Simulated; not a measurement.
# CaC2 (C2/m): the host for defect calculations, part 3 of 3

Aim: the runs on the perfect crystal CaC2 (C2/m) that a defect calculation needs first.

Plane-wave PAW DFT, LDA; relaxation of the host's cell and atoms (the session's first sound run).

So far: The structure; Host cell relaxation; Primitive cell on a dense mesh; Self-consistent run; Defect free supercell relaxed from its symmetric sites.

### 6. Defect free supercell relaxed from displaced atoms

This step: plane-wave PAW DFT, LDA; relaxation of the defect-free supercell from random displacements, a test of the host's stability.

The input, pristine.rattled/input.yaml:

```yaml
crystal:
  lattice:
    - [-9.0656858973, 3.7184501396, 6.9619458391]
    - [4.8525557168, -3.7184501396, 6.9571256495]
    - [9.0656858973, 3.7184501396, -6.9619458391]
  atoms:
    - { symbol: Ca, position: [0.1266874635, 0.0274753268, 0.4007878633] }
    - { symbol: Ca, position: [0.1266874635, 0.5274753268, 0.9007878633] }
    - { symbol: Ca, position: [0.3766874635, 0.2774753268, 0.9007878633] }
    - { symbol: Ca, position: [0.3766874635, 0.7774753268, 0.4007878633] }
    - { symbol: Ca, position: [0.6266874635, 0.0274753268, 0.9007878633] }
    - { symbol: Ca, position: [0.6266874635, 0.5274753268, 0.4007878633] }
    - { symbol: Ca, position: [0.8766874635, 0.2774753268, 0.4007878633] }
    - { symbol: Ca, position: [0.8766874635, 0.7774753268, 0.9007878633] }
    - { symbol: Ca, position: [0.1233125365, 0.2225246732, 0.0992121367] }
    - { symbol: Ca, position: [0.1233125365, 0.7225246732, 0.5992121367] }
    - { symbol: Ca, position: [0.3733125365, 0.4725246732, 0.5992121367] }
    - { symbol: Ca, position: [0.3733125365, 0.9725246732, 0.0992121367] }
    - { symbol: Ca, position: [0.6233125365, 0.2225246732, 0.5992121367] }
    - { symbol: Ca, position: [0.6233125365, 0.7225246732, 0.0992121367] }
    - { symbol: Ca, position: [0.8733125365, 0.4725246732, 0.0992121367] }
    - { symbol: Ca, position: [0.8733125365, 0.9725246732, 0.5992121367] }
    - { symbol: C, position: [0.0329444067, 0.07335508, 0.5404106733] }
    - { symbol: C, position: [0.0329444067, 0.57335508, 0.0404106733] }
    - { symbol: C, position: [0.2829444067, 0.32335508, 0.0404106733] }
    - { symbol: C, position: [0.2829444067, 0.82335508, 0.5404106733] }
    - { symbol: C, position: [0.5329444067, 0.07335508, 0.0404106733] }
    - { symbol: C, position: [0.5329444067, 0.57335508, 0.5404106733] }
    - { symbol: C, position: [0.7829444067, 0.32335508, 0.5404106733] }
    - { symbol: C, position: [0.7829444067, 0.82335508, 0.0404106733] }
    - { symbol: C, position: [0.2170555933, 0.17664492, 0.9595893267] }
    - { symbol: C, position: [0.2170555933, 0.67664492, 0.4595893267] }
    - { symbol: C, position: [0.4670555933, 0.42664492, 0.4595893267] }
    - { symbol: C, position: [0.4670555933, 0.92664492, 0.9595893267] }
    - { symbol: C, position: [0.7170555933, 0.17664492, 0.4595893267] }
    - { symbol: C, position: [0.7170555933, 0.67664492, 0.9595893267] }
    - { symbol: C, position: [0.9670555933, 0.42664492, 0.9595893267] }
    - { symbol: C, position: [0.9670555933, 0.92664492, 0.4595893267] }
    - { symbol: C, position: [0.0297128427, 0.2550396483, 0.2253268056] }
    - { symbol: C, position: [0.0297128427, 0.7550396483, 0.7253268056] }
    - { symbol: C, position: [0.2797128427, 0.0050396483, 0.2253268056] }
    - { symbol: C, position: [0.2797128427, 0.5050396483, 0.7253268056] }
    - { symbol: C, position: [0.5297128427, 0.2550396483, 0.7253268056] }
    - { symbol: C, position: [0.5297128427, 0.7550396483, 0.2253268056] }
    - { symbol: C, position: [0.7797128427, 0.0050396483, 0.7253268056] }
    - { symbol: C, position: [0.7797128427, 0.5050396483, 0.2253268056] }
    - { symbol: C, position: [0.2202871573, 0.4949603517, 0.7746731944] }
    - { symbol: C, position: [0.2202871573, 0.9949603517, 0.2746731944] }
    - { symbol: C, position: [0.4702871573, 0.2449603517, 0.7746731944] }
    - { symbol: C, position: [0.4702871573, 0.7449603517, 0.2746731944] }
    - { symbol: C, position: [0.7202871573, 0.4949603517, 0.2746731944] }
    - { symbol: C, position: [0.7202871573, 0.9949603517, 0.7746731944] }
    - { symbol: C, position: [0.9702871573, 0.2449603517, 0.2746731944] }
    - { symbol: C, position: [0.9702871573, 0.7449603517, 0.7746731944] }
basis:
  ecutwfc: 420
  xc_grid: 2
hamiltonian:
  xc: lda
kpoints:
  mp_grid: { grid: [1, 1, 1] }
scf:
  occupations: { method: fermi_dirac, width: 0.01 }
  max_iter: 80
output:
  forces: true
relax:
  f_tol: 0.01
  max_steps: 120
  random_displacement: { amplitude: 0.08, seed: 57 }
checkpoint:
  write: "../pristine.rattled.run"
  compress: false
  write_wavefunctions: false
  write_every: 100000
```

On the command line:

```sh
> dft run input.yaml --threads 4 --pin off --max-ram 7536MiB --backend cpu --events-out ev --progress --plain --runs-dir out
```

Numbers of over 12 decimals in the logs are rounded to 6 here.

The program printed:

```text
[...]
Crystal: 48 atoms, lattice volume = 720.296 Å³
Basis set: ecut = 420 eV, 14103 PW (Γ), exchange–correlation on 162×128×162 points (8 copies of the dense FFT grid, shifted against one another)
Bands: 192, of which v1, the nominal top of the filled ones, is band 144 counted from 1 (143 counted from 0)
Symmetry: 1 space group operations
k-points: 1
[...]
SCF iter   1: F=—  HF=-36127.784667 eV  |F-HF|=—  |Δ(HF+E_count)|=         —  Δρ=7.60e-3  dr2=3.69e-1  ethr=1.77e-3  ⟨swp⟩=6.0  Hψ=758  notcnv=0  defer=23
[...]
SCF iter   6: F=-36127.654369 eV  HF=-36127.654369 eV  |F-HF|=1.61e-7  |Δ(HF+E_count)|=   5.40e-7  Δρ=7.39e-6  dr2=4.93e-7  ethr=8.68e-10  ⟨swp⟩=4.0  Hψ=546  notcnv=0
SCF 1 converged in 6 iterations: F = -36127.654369 eV  dr2 = 4.93e-7
[...]
relax step   1: F+E_penalty+E_count = -36127.65436856 eV  Δ(F+E_penalty+E_count) = +0.000e0 eV  max|allowed force component| = 9.830e0 eV/Å  Δτ_max = 0.0000 Å  (6 SCF iters, dr2 threshold 2.50e-6 eV, accepted)
[...]
relax step   2: F+E_penalty+E_count = -36132.40321863 eV  Δ(F+E_penalty+E_count) = -4.749e0 eV  max|allowed force component| = 1.839e0 eV/Å  Δτ_max = 0.1944 Å  (7 SCF iters, dr2 threshold 1.00e-4 eV, accepted)
relax step   3: F+E_penalty+E_count = -36133.13232153 eV  Δ(F+E_penalty+E_count) = -7.291e-1 eV  max|allowed force component| = 3.332e-2 eV/Å  Δτ_max = 0.1215 Å  (6 SCF iters, dr2 threshold 1.00e-4 eV, accepted)
relax step   4: F+E_penalty+E_count = -36133.13234606 eV  Δ(F+E_penalty+E_count) = -2.453e-5 eV  max|allowed force component| = 3.151e-2 eV/Å  Δτ_max = 0.0000 Å  (5 SCF iters, accepted)
SCF iter   1: F=—  HF=-36133.134734 eV  |F-HF|=—  |Δ(HF+E_count)|=         —  Δρ=1.15e-3  dr2=4.69e-3  ethr=1.53e-5  ⟨swp⟩=4.0  Hψ=355  notcnv=0  defer=43
[...]
SCF iter   7: F=-36133.133168 eV  HF=-36133.133168 eV  |F-HF|=3.57e-10  |Δ(HF+E_count)|=   3.19e-8  Δρ=1.73e-6  dr2=1.69e-8  ethr=3.47e-11  ⟨swp⟩=4.0  Hψ=523  notcnv=0
SCF 5 converged in 7 iterations: F = -36133.133168 eV  dr2 = 1.69e-8
relax step   5: F+E_penalty+E_count = -36133.13316830 eV  Δ(F+E_penalty+E_count) = -8.222e-4 eV  max|allowed force component| = 1.638e-3 eV/Å  Δτ_max = 0.0090 Å  (7 SCF iters, accepted)
SCF converged after 7 iterations
Free energy (F): -36133.133168 eV
[...]
Internal energy: -36133.133168 eV  (E = F + TS)
E sigma→0 (E₀):  -36133.133168 eV
Fermi energy:    6.058580 eV
[...]
--- Forces (eV/Å), atoms counted from 1 ---
  atom   1  Ca     0.00066305    -0.00072832    -0.00054491
  atom   2  Ca    -0.00038842     0.00013506     0.00024437
  atom   3  Ca    -0.00033824     0.00038866    -0.00048621
  atom   4  Ca    -0.00012157    -0.00041970    -0.00044567
  atom   5  Ca     0.00012386     0.00140760    -0.00036104
  atom   6  Ca    -0.00087749     0.00033572    -0.00121532
  atom   7  Ca    -0.00037406     0.00026078    -0.00133491
  atom   8  Ca     0.00007938    -0.00118480    -0.00051271
  atom   9  Ca    -0.00056113    -0.00038685     0.00070305
  atom  10  Ca     0.00031972     0.00081100    -0.00021596
  atom  11  Ca     0.00054716    -0.00025963    -0.00005014
  atom  12  Ca    -0.00051900     0.00048939     0.00053479
  atom  13  Ca    -0.00021370     0.00018038     0.00116660
  atom  14  Ca     0.00034761    -0.00001004     0.00005718
  atom  15  Ca     0.00009032     0.00013115     0.00018360
  atom  16  Ca    -0.00025713     0.00019109     0.00032351
  atom  17  C     -0.00085547     0.00109636    -0.00090043
  atom  18  C     -0.00056702     0.00064050     0.00058485
  atom  19  C     -0.00019735     0.00015482    -0.00044413
  atom  20  C     -0.00050975    -0.00040735     0.00160876
  atom  21  C      0.00019900    -0.00031417    -0.00027189
  atom  22  C      0.00114780    -0.00032764     0.00044435
  atom  23  C      0.00046764     0.00055204     0.00030238
  atom  24  C      0.00100818     0.00068307    -0.00102273
  atom  25  C      0.00163762    -0.00033882    -0.00056220
  atom  26  C     -0.00064773    -0.00061639    -0.00064094
  atom  27  C      0.00046796    -0.00056613    -0.00108535
  atom  28  C     -0.00049734    -0.00067625    -0.00019488
  atom  29  C     -0.00011483    -0.00048302     0.00042178
  atom  30  C     -0.00053283     0.00060738     0.00009783
  atom  31  C      0.00042923    -0.00116614     0.00072517
  atom  32  C     -0.00039669     0.00055936     0.00013176
  atom  33  C     -0.00006103     0.00018869     0.00104152
  atom  34  C     -0.00078652    -0.00020660    -0.00065197
  atom  35  C      0.00078802     0.00020215    -0.00068968
  atom  36  C      0.00126098    -0.00058212     0.00021242
  atom  37  C     -0.00115208     0.00124297    -0.00064331
  atom  38  C     -0.00014749    -0.00063317     0.00055262
  atom  39  C     -0.00134095     0.00061740     0.00040440
  atom  40  C     -0.00062111     0.00020731     0.00030645
  atom  41  C     -0.00020477    -0.00070810     0.00049386
  atom  42  C      0.00003387    -0.00097894     0.00139385
  atom  43  C     -0.00002890    -0.00008672    -0.00006273
  atom  44  C      0.00064418     0.00042708    -0.00046000
  atom  45  C     -0.00092244     0.00079050     0.00049101
  atom  46  C      0.00144690    -0.00041712     0.00085242
  atom  47  C      0.00108755    -0.00097610    -0.00095941
  atom  48  C      0.00042319     0.00017822     0.00050294
  max |Σ_I F_I| component: 2.49e-5 eV/Å
--- Relaxed structure (5 steps of the walk, 5 accepted, 0 SCFs on fresh bases) ---
  F+E_penalty+E_count = -36133.13316830 eV   max|allowed force component| = 1.638e-3 eV/Å
  atoms:
    - { symbol: Ca, position: [0.128074, 0.029810, 0.402344] }
    - { symbol: Ca, position: [0.128012, 0.529817, 0.902334] }
    - { symbol: Ca, position: [0.378041, 0.279878, 0.902330] }
    - { symbol: Ca, position: [0.378047, 0.779738, 0.402362] }
    - { symbol: Ca, position: [0.628035, 0.029831, 0.902317] }
    - { symbol: Ca, position: [0.628042, 0.529881, 0.402354] }
    - { symbol: Ca, position: [0.878077, 0.279942, 0.402352] }
    - { symbol: Ca, position: [0.878096, 0.779774, 0.902389] }
    - { symbol: Ca, position: [0.124032, 0.222817, 0.099474] }
    - { symbol: Ca, position: [0.123999, 0.722970, 0.599486] }
    - { symbol: Ca, position: [0.374007, 0.472875, 0.599466] }
    - { symbol: Ca, position: [0.374010, 0.972911, 0.099465] }
    - { symbol: Ca, position: [0.623995, 0.222820, 0.599472] }
    - { symbol: Ca, position: [0.624003, 0.722943, 0.099470] }
    - { symbol: Ca, position: [0.873988, 0.472879, 0.099492] }
    - { symbol: Ca, position: [0.874002, 0.972921, 0.599458] }
    - { symbol: C, position: [0.033926, 0.074809, 0.541252] }
    - { symbol: C, position: [0.033916, 0.574618, 0.041301] }
    - { symbol: C, position: [0.283971, 0.324726, 0.041295] }
    - { symbol: C, position: [0.283953, 0.824693, 0.541357] }
    - { symbol: C, position: [0.534028, 0.074789, 0.041346] }
    - { symbol: C, position: [0.534007, 0.574643, 0.541328] }
    - { symbol: C, position: [0.783934, 0.324726, 0.541262] }
    - { symbol: C, position: [0.783971, 0.824722, 0.041272] }
    - { symbol: C, position: [0.218118, 0.178018, 0.960487] }
    - { symbol: C, position: [0.218097, 0.677988, 0.460539] }
    - { symbol: C, position: [0.468114, 0.427934, 0.460507] }
    - { symbol: C, position: [0.468130, 0.928073, 0.960557] }
    - { symbol: C, position: [0.718082, 0.178010, 0.460521] }
    - { symbol: C, position: [0.718064, 0.678004, 0.960496] }
    - { symbol: C, position: [0.968104, 0.427908, 0.960551] }
    - { symbol: C, position: [0.968071, 0.928095, 0.460491] }
    - { symbol: C, position: [0.030428, 0.255640, 0.225853] }
    - { symbol: C, position: [0.030446, 0.755832, 0.725924] }
    - { symbol: C, position: [0.280407, 0.005689, 0.225856] }
    - { symbol: C, position: [0.280435, 0.505742, 0.725897] }
    - { symbol: C, position: [0.530393, 0.255751, 0.725863] }
    - { symbol: C, position: [0.530440, 0.755767, 0.225914] }
    - { symbol: C, position: [0.780439, 0.005702, 0.725905] }
    - { symbol: C, position: [0.780413, 0.505796, 0.225914] }
    - { symbol: C, position: [0.221660, 0.497059, 0.775966] }
    - { symbol: C, position: [0.221700, 0.996856, 0.275980] }
    - { symbol: C, position: [0.471636, 0.247003, 0.775941] }
    - { symbol: C, position: [0.471578, 0.746967, 0.275884] }
    - { symbol: C, position: [0.721591, 0.497075, 0.275930] }
    - { symbol: C, position: [0.721571, 0.996853, 0.775864] }
    - { symbol: C, position: [0.971676, 0.247023, 0.275947] }
    - { symbol: C, position: [0.971627, 0.746940, 0.775929] }
```

Elapsed: 7.9 s, on 4 threads of Intel Xeon Platinum 8488C (Sapphire Rapids), shared host; peak memory 0.81 GiB.

The steps of the relaxation:

| step | energy less that of the first step (eV) | largest force component (eV/Å) |
| --- | --- | --- |
| 1 | 0.0000 | 9.8296 |
| 2 | -4.7488 | 1.8389 |
| 3 | -5.4780 | 0.0333 |
| 4 | -5.4780 | 0.0315 |
| 5 | -5.4788 | 0.0016 |

The relaxation ends 114 meV an atom lower than the displaced start, with a largest force component of 0.0016 eV/Å.

### 7. Results

- primitive cell vectors, lengths: 3.945, 3.945, 7.271 Å
- supercell relaxed in its symmetry less the displaced and relaxed one: 0.000 eV
- energy an atom at the zone centre alone less that on the dense mesh: 0.010 eV

**Reading.** Step 2: The cell shrank by 7.4 % in volume. Step 2: First to last step the energy falls by 0.106 eV, across changes of basis; the largest move, 0.029 Å, is that of Ca1 and 1 other atom alike. Step 6: The energy fell by 5.479 eV from the randomly displaced start; against the sites as typed, Ca7 ends farthest off, by 0.01 Å, once the mean shift is taken out. The displaced cell ends within 0.01 eV of the symmetric one relaxed in its symmetry, so no lower structure shows in this supercell. All at zero temperature.

[Logs are printed without paths, hosts, clocks, repeated set-up lines and the standing remarks that a program may print on its own settings, such as how far it seeks lower states.]

[Hosts, paths, dates, database ids (printed as entryN), source tags and the programs' standing remarks are cut or masked in the printed files.]

[Runs of the host that timed out are not shown.]

[For some hosts the program warned that the k-mesh of the response run may be too coarse for force constants and the static dielectric constant; such warnings are not always shown.]
